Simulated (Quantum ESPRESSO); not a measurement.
## CsEuCl3: parallel moments in the primitive cell

Aim: the moments that CsEuCl3 holds when they start parallel.

Program: Quantum ESPRESSO 7.5. Level of theory: PBE with U = 7.5 eV on Eu f (atomic projectors); plane waves with SSSP 1.3 efficiency PBE potentials, no spin-orbit coupling. Results are calculated unless marked as measured.

Report form: the programs' logs are mostly left out.

## (1) Set-up

It takes space group Pm-3m (No. 221, cubic). Conventional cell: a = 5.633 Å, b = 5.633 Å, c = 5.633 Å, α = 90.00°, β = 90.00°, γ = 90.00°. Nearest to Cs lie 12 Cl at 3.98 Å. Nearest to Eu lie 6 Cl at 2.82 Å. Nearest to Cl lie 2 Eu at 2.82 Å and 4 Cs at 3.98 Å. Farther neighbours and most contacts between anions are not listed.

The cell comes from Materials Project 2023-11-01, a database of computed structures, and need not be the stable phase.

## (2) Start 1: ferro +

The signs are those of the starting moments on the seeded atoms, the atoms that are given a moment.

File pw.in:

```
&CONTROL
  calculation = 'scf'
  prefix = 'pwscf'
  outdir = './tmp'
  pseudo_dir = './pseudo'
  disk_io = 'nowf'
/
&SYSTEM
  ibrav = 0
  celldm(1) = 8
  nat = 5
  ntyp = 3
  ecutwfc = 50
  ecutrho = 400
  nbnd = 36
  occupations = 'smearing'
  smearing = 'fd'
  degauss = 0.00367493
  nspin = 2
  starting_magnetization(1) = 0
  starting_magnetization(2) = 0.4118
  starting_magnetization(3) = 0
/
&ELECTRONS
  conv_thr = 1d-08
  electron_maxstep = 150
  mixing_beta = 0.3
  startingwfc = 'random'
/
ATOMIC_SPECIES
Cs    132.9055 Cs_pbe_v1.uspp.F.UPF
Eu    151.9640 Eu.paw.z_17.atompaw.wentzcovitch.v1.2.upf
Cl     35.4500 cl_pbe_v1.4.uspp.F.UPF
CELL_PARAMETERS alat
   1.3306364816541    0.0000000000000    0.0000000000000
   0.0000000000000    1.3306364816541    0.0000000000000
   0.0000000000000    0.0000000000000    1.3306364816541
ATOMIC_POSITIONS crystal
Cs      0.0000000000    0.0000000000    0.0000000000
Eu      0.5000000000    0.5000000000    0.5000000000
Cl      0.5000000000    0.5000000000    0.0000000000
Cl      0.5000000000    0.0000000000    0.5000000000
Cl      0.0000000000    0.5000000000    0.5000000000
K_POINTS automatic
4 4 4 0 0 0
HUBBARD {atomic}
U Eu-4f 7.5000
```

Command:

```
$ OMP_NUM_THREADS=1 mpirun -n 4 pw.x -nk 4 -in pw.in > pw.out
```

It took 67 s on 4 MPI ranks of Arm Neoverse V2, shared host; peak memory 2.2 GiB.

Spin moment in the atom's sphere by atom:

```csv
atom,spin moment in the atom's sphere (μB)
Cs1,0.00
Eu2,6.84
Cl3,-0.01
Cl4,-0.01
Cl5,-0.01
```

This step gave:

```yaml
smearing_term_ts: 1.13e-13 eV
magnetization: 7 μB
absolute_magnetization: 7.092 μB
final_state: ferromagnetic
```

Spin density in the ac plane at fractional y = 0.500, with atoms of Eu and Cl within 0.2 Å of it.

Ten even steps from '0' (0.0 e/Å³) to '9' (8.0 e/Å³), each cell a mean:
```
0000000000000000
0000000000000000
0000000000000000
0000000000000000
0000000000000000
0000000010000000
0000001452000000
0000003895100000
0000002684000000
0000000231000000
0000000000000000
0000000000000000
0000000000000000
0000000000000000
0000000000000000
0000000000000000
```
Columns run along a (5.6 Å), rows up along c (5.6 Å). Atoms in or near the plane, at fractional coordinates: Eu at (0.50, 0.50), Cl at (0.50, 0.00), Cl at (0.00, 0.50).

Valence density in the ac plane at fractional y = 0.500, with atoms of Eu and Cl within 0.2 Å of it. It is the smooth field of the valence electrons, not physical close to the nuclei.

Ten steps, logarithmic in the rise over the least value, from '_' (0 e/Å³) to '@' (11 e/Å³), each cell a mean:
```
........::==++++==**++--::......
........::--++****++==::........
........::::--======--::........
::::......::::----::::........::
----::::..::::------::....::::--
++==--::::--==****++--::::--==++
****==--::==##%%@@##++--::==++**
__**++----++%%@@@@@@**----==**==
==**++----++##@@@@%%**----==**++
**++==--::--**##%%##==::::--++++
==----::::::--++++==--::::::--==
::::::....::::----::::....::::::
..........::--------::::........
........::--==++++==--::........
........::--++******==--::......
........::==**==__**++--::......
```
Columns run along a (5.6 Å), rows up along c (5.6 Å). Atoms in or near the plane, at fractional coordinates: Eu at (0.50, 0.50), Cl at (0.50, 0.00), Cl at (0.00, 0.50).

## (3) Run 2 (no spin polarisation)

Changes to pw.in since step 2:

```diff
@@ -14,3 +14,3 @@
   ecutrho = 400
-  nbnd = 36
+  nbnd = 33
   occupations = 'smearing'
@@ -18,6 +18,2 @@
   degauss = 0.00367493
-  nspin = 2
-  starting_magnetization(1) = 0
-  starting_magnetization(2) = 0.4118
-  starting_magnetization(3) = 0
 /
```

Wall time 1.8 min (4 MPI ranks); peak memory 2 GiB.

This step gave:

- smearing term TS: 0.1376 eV
- final state: non-magnetic (no spin polarisation)

## (4) Ranking

An order is kept where moments of 0.15 μB or more survive with the typed signs; meshes match where a doubled cell samples the same k points as the first cell.

Orders:

```
               start    final state  typed order kept  energy over the lowest (meV a seeded atom)  largest site moment (μB)  net moment (μB a cell of the first run)  mesh matched  CPU time (s)
             ferro +  ferromagnetic               yes                                           0                      6.84                                        7           yes         268.3
no spin polarisation   non-magnetic                 -                                       12099                         0                                        0           yes         423.9
```

## (5) The lowest state again, with its states saved

Changes to pw.in since step 3:

```diff
@@ -5,3 +5,3 @@
   pseudo_dir = './pseudo'
-  disk_io = 'nowf'
+  disk_io = 'low'
 /
@@ -14,3 +14,3 @@
   ecutrho = 400
-  nbnd = 33
+  nbnd = 40
   occupations = 'smearing'
@@ -18,2 +18,6 @@
   degauss = 0.00367493
+  nspin = 2
+  starting_magnetization(1) = 0
+  starting_magnetization(2) = 0.4118
+  starting_magnetization(3) = 0
 /
```

Run time: 64 s. Hardware: 4 MPI ranks; peak memory 2.2 GiB; 4.3 min of CPU time.

This step gave:

```
smearing term TS       : 5.18e-14 eV
magnetization          : 7 μB
absolute magnetization : 7.092 μB
final state            : ferromagnetic
largest moment         : 6.840 μB
```

## (6) Projections on atomic orbitals

projwfc.x projects the saved states on orthogonalised atomic orbitals of the pseudopotential files.

Run time: 3.6 s. Hardware: 4 MPI ranks; peak memory 0.5 GiB; 14 s of CPU time.

```
atom  moment in the sphere (μB)  Löwdin moment (μB)  Löwdin charge (e)
 Cs1                      0.001               0.048              9.328
 Eu2                      6.840               6.974             16.377
 Cl3                     -0.013              -0.016              7.076
 Cl4                     -0.013              -0.016              7.076
 Cl5                     -0.013              -0.016              7.076
```

## (7) Occupations of the corrected shells in the lowest state

Occupations of the Hubbard shells:

```csv
block,type,shell,spin,electrons,occupation numbers
2,Eu,4f,up,6.96,0.993 0.993 0.993 0.995 0.995 0.995 0.995
2,Eu,4f,down,0.017,0.000 0.001 0.001 0.001 0.004 0.004 0.004
```

## (8) Outcome

* state found: ferromagnetic (from ferro +)
* largest site moment: 6.84 μB
* state without moments (under the same U): 12099 meV a seeded atom higher

**Reading.** Under a U the spinless run pays the Hubbard penalty of a partly filled shell, so its energy overstates what forming the moments gains. The largest moment reads 6.84 μB in the sphere and 6.97 μB by Löwdin projection; a site moment hangs on how space is shared out. No opposed start was run, so this says nothing of the order that the crystal takes. The 4f shell is half filled, so the spin-only picture is fair. In another run degenerate orbitals of a corrected shell are partly filled, so under the U its energy may be too high.

[Logs and program files are shortened in this print: banners, set-up blocks, solver, clock and traceback lines can be left out without a mark of their own.]

[Logs are printed without paths, hosts, clocks, repeated set-up lines and the standing remarks that a program may print on its own settings, such as how far it seeks lower states.]

[Hosts, paths, dates, database ids (printed as entryN), source tags and the programs' standing remarks are cut or masked in the printed files.]

[Where a cell is said to come from a database of computed structures, the database is the Materials Project.]
